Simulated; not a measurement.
# Lattice dynamics of KI (Pm-3m), part 2 of 2

Task: relax KI (Pm-3m), then find its harmonic phonons.

DFT LDA, scalar-relativistic, plane waves, PAW; PAW set soft_1.

So far. Step 4 (Relaxing to small forces for the phonons): The forces vanish by symmetry and the pressure is -0.010 GPa, within the tolerances set. The cell now holds 35.00 Å³/atom. Step 5 (Modes at Γ): Before it was imposed, the acoustic sum rule was missed by 1.8e-5 eV/Å² and the charge sum rule by 6.6e-4 e. Small misses are needed for a sound result but don't prove that mesh and cutoff are converged. The lowest optical mode is real, 88.1 cm⁻¹. The relaxed cell has a = 4.121 Å (conventional setting).

### Step 6. The dispersion (continued)

Second derivatives of the energy by pair, one row for each kind of neighbour of each atom listed. Each entry sums the pair over the periodic images of the supercell that the q mesh stands for, and in a polar crystal it holds the long-range dipole part too. Force constants by pair, by row:

```tsv
atom	neighbour	distance (Å)	third of the trace (eV/Å²)	along the pair's line (eV/Å²)
K1	itself	0	1.293	–
K1	I	3.569	-0.1408	-0.2741
K1	K	4.121	-0.0145	-0.2431
K1	K	5.828	-4.00e-4	-0.0602
K1	I	6.834	0.004	0.0418
K1	K	7.138	-0.0188	-0.0557
I2	itself	0	1.786	–
I2	K	3.569	-0.1408	-0.2741
I2	I	4.121	-0.1066	-0.5127
I2	I	5.828	4.00e-4	-0.0397
I2	K	6.834	0.004	0.0418
I2	I	7.138	-0.0065	-0.0327
```

Harmonic thermodynamic functions per atom, from the density of states. Interpolated from a 4×4×4 q mesh. Thermodynamic functions, by row:

```tsv
T (K)	F_vib (meV/atom)	S (J/mol-atom/K)	C_V (J/mol-atom/K)
0	14.08	0	0
50	11.83	12.04	16.91
100	1.73	25.96	22.41
200	-34.48	42.26	24.26
300	-83.76	52.19	24.64
400	-141.7	59.29	24.77
500	-206.1	64.83	24.83
600	-275.7	69.36	24.86
700	-349.7	73.19	24.88
800	-427.3	76.52	24.9
900	-508.1	79.45	24.91
1000	-591.9	82.07	24.91
```

Harmonic mean-square displacement, third of the trace. Interpolated from a 4×4×4 q mesh. Mean square displacements, by row:

```tsv
T (K)	K1 U_eq (Å²)	I2 U_eq (Å²)
0	0.00505	0.0026
100	0.01104	0.009
300	0.03045	0.02616
600	0.06038	0.05215
```

Symmetry leaves 10 wavevectors to solve. The lowest mode among them, the acoustic zeros apart, lies at q = (0, 0, 0.25) and is real, 24.1 cm⁻¹.

### Step 7. The same by displaced supercells

Finite displacements in a 2×2×2 supercell give force constants from forces alone. They are exact at the wavevectors that the supercell holds, where they check the linear-response result.

The input, input.yaml:

```yaml
crystal:
  lattice:
    - [4.1212982308, 0.0, 0.0]
    - [0.0, 4.1212982308, 0.0]
    - [0.0, 0.0, 4.1212982308]
  atoms:
    - { symbol: K, position: [0.0, 0.0, 0.0] }
    - { symbol: I, position: [0.5, 0.5, 0.5] }
kpoints:
  mp_grid: { grid: [8, 8, 8] }
hamiltonian:
  xc: lda
  pseudopotentials: { kind: paw, paw: { folder: soft_1 }, xc_functional: pbe }
scf:
  occupations: { method: fixed }
output:
  eigenvalues: true
phonons:
  method: fd
  supercell: [2, 2, 2]
  temperatures: { t_max: 1000, t_step: 50 }
  qpath:
    path:
      - [[0.0, 0.0, 0.0], [0.0, 0.5, 0.0], [0.5, 0.5, 0.0], [0.0, 0.0, 0.0], [0.5, 0.5, 0.5], [0.0, 0.5, 0.0]]
      - [[0.5, 0.5, 0.5], [0.5, 0.5, 0.0]]
    npoints: 10
  non_analytic_term:
    high_frequency_dielectric_tensor: [[3.5745, 0.0, 0.0], [0.0, 3.5745, 0.0], [0.0, 0.0, 3.5745]]
    born_effective_charges:
      - { species: K, tensor: [[1.2233, 0.0, 0.0], [0.0, 1.2233, 0.0], [0.0, 0.0, 1.2233]] }
      - { species: I, tensor: [[-1.2233, 0.0, 0.0], [0.0, -1.2233, 0.0], [0.0, 0.0, -1.2233]] }
    source: "zone-centre run at this cell"
```

Command:

```console
dft run input.yaml --threads 4 --pin off --max-ram 10240MiB --backend cpu --events-out ev --progress --plain --runs-dir out
```

Wall time 23 s (4 threads of Intel Xeon Platinum 8488C (Sapphire Rapids), shared host); peak memory 1.9 GiB; 89 s of CPU time.

Numbers from this step:

```
atoms in the supercell                                  : 16
sum-rule residual before enforcement                    : 1.94e-4 eV/Å²
highest optical mode at the zone centre (no LO-TO term) : 88.11 cm⁻¹
lowest optical zone-centre mode                         : 88.11 cm⁻¹
```

Interpolated from a 2×2×2 supercell, rough between the solved points, with the LO-TO term (at Γ the limit along the path; where Γ stands inside the path, tables give the limit on arrival). The phonon branches at the labelled points (cm⁻¹):

```tsv
point	branch 1	branch 2	branch 3	branch 4	branch 5	branch 6
Γ	0	0	0	88	88	133
halfway	24	24	57	82	82	135
X	38	38	73	73	82	138
halfway	33	58	71	72	95	122
M	28	66	66	70	108	108
halfway	28	46	65	77	102	117
Γ	0	0	0	88	88	133
halfway	49	49	66	95	95	107
R	72	72	72	102	102	102
halfway	55	56	69	86	96	113
X	38	38	73	73	82	138
jump to R	72	72	72	102	102	102
halfway	54	68	68	88	106	106
M	28	66	66	70	108	108
```

Tetrahedra on a 16×16×16 mesh, mean over bins of 2 cm-1. Interpolated from a 2×2×2 supercell, rough between the solved points. Phonon density of states against wavenumber; read off at these points:

```tsv
wavenumber (cm⁻¹)	phonon density of states (1/cm⁻¹/cell)
1.0	2.0e-5
5.0	3.0e-4
9.0	0.00124
13.0	0.00298
15.0	0.00436
19.0	0.00783
23.0	0.0122
27.0	0.0195
31.0	0.0528
35.0	0.0616
37.0	0.0639
41.0	0.0489
45.0	0.0457
49.0	0.0460
53.0	0.0454
57.0	0.0482
59.0	0.0491
63.0	0.0569
67.0	0.0994
69.0	0.180
71.0	0.126
75.0	0.0743
79.0	0.0561
81.0	0.0601
85.0	0.0614
89.0	0.0568
93.0	0.0515
97.0	0.0564
101.0	0.0648
103.0	0.0671
105.0	0.0718
107.0	0.0653
111.0	0.0435
115.0	0.0324
119.0	0.0283
123.0	0.0263
125.0	0.0254
129.0	0.0243
133.0	0.0190
137.0	0.0033
```

At Γ the two methods differ by at most 0.0 cm⁻¹.

### Step 8. Results

```
space group after relaxation (within 0.01 Å)            : Pm-3m
volume per atom                                         : 35.0 Å³
gap on the k-mesh                                       : 3.32 eV
highest optical mode at the zone centre (no LO-TO term) : 88.1 cm⁻¹
top of the zone-centre spectrum with the field          : 133 cm⁻¹
lowest optical zone-centre mode                         : 88.1 cm⁻¹
mean high-frequency dielectric constant                 : 3.57
mean static dielectric constant                         : 8.11
largest Born charge (third of the trace)                : 1.22 e
lowest mode on the q mesh (acoustic modes at Γ apart)   : 24.1 cm⁻¹
highest frequency on the path or at a solved wavevector : 138 cm⁻¹
zero-point energy per atom                              : 14.1 meV
heat capacity at 300 K                                  : 24.6 J/(mol atoms K)
vibrational entropy at 300 K                            : 52.2 J/(mol atoms K)
Debye temperature (second moment)                       : 149 K
imaginary modes on the 4×4×4 q mesh                     : none
```

The structure is a minimum as far as tested: no mode is imaginary at the 10 irreducible wavevectors of the 4×4×4 mesh, and the softest away from the acoustic zeros lies at 24 cm⁻¹. Without the field, the optical modes at Γ form one degenerate level at 88 cm⁻¹. The highest mode in this list at Γ, 88.1 cm⁻¹, is mostly motion of K (76 % of the kinetic energy). With the macroscopic field of the longitudinal modes the top of the zone-centre spectrum lies at 133 cm⁻¹, against 88 cm⁻¹ without it. Lattice motion raises the mean dielectric constant from 3.575 to 8.107. The strongest infrared line is at 88 cm⁻¹. Finite displacements and linear response differ by 0.0 cm⁻¹ in the highest zone-centre mode. Spin-orbit coupling is left out, which can matter for the heavy elements here. The PAW files were made for PBE and serve the other functionals too. These are harmonic frequencies at zero temperature: anharmonic shifts, linewidths and thermal expansion are left out.

[Logs are printed without paths, hosts, clocks, repeated set-up lines and the standing remarks that a program may print on its own settings, such as how far it seeks lower states.]

[Hosts, paths, dates, database ids (printed as entryN), source tags and the programs' standing remarks are cut or masked in the printed files.]
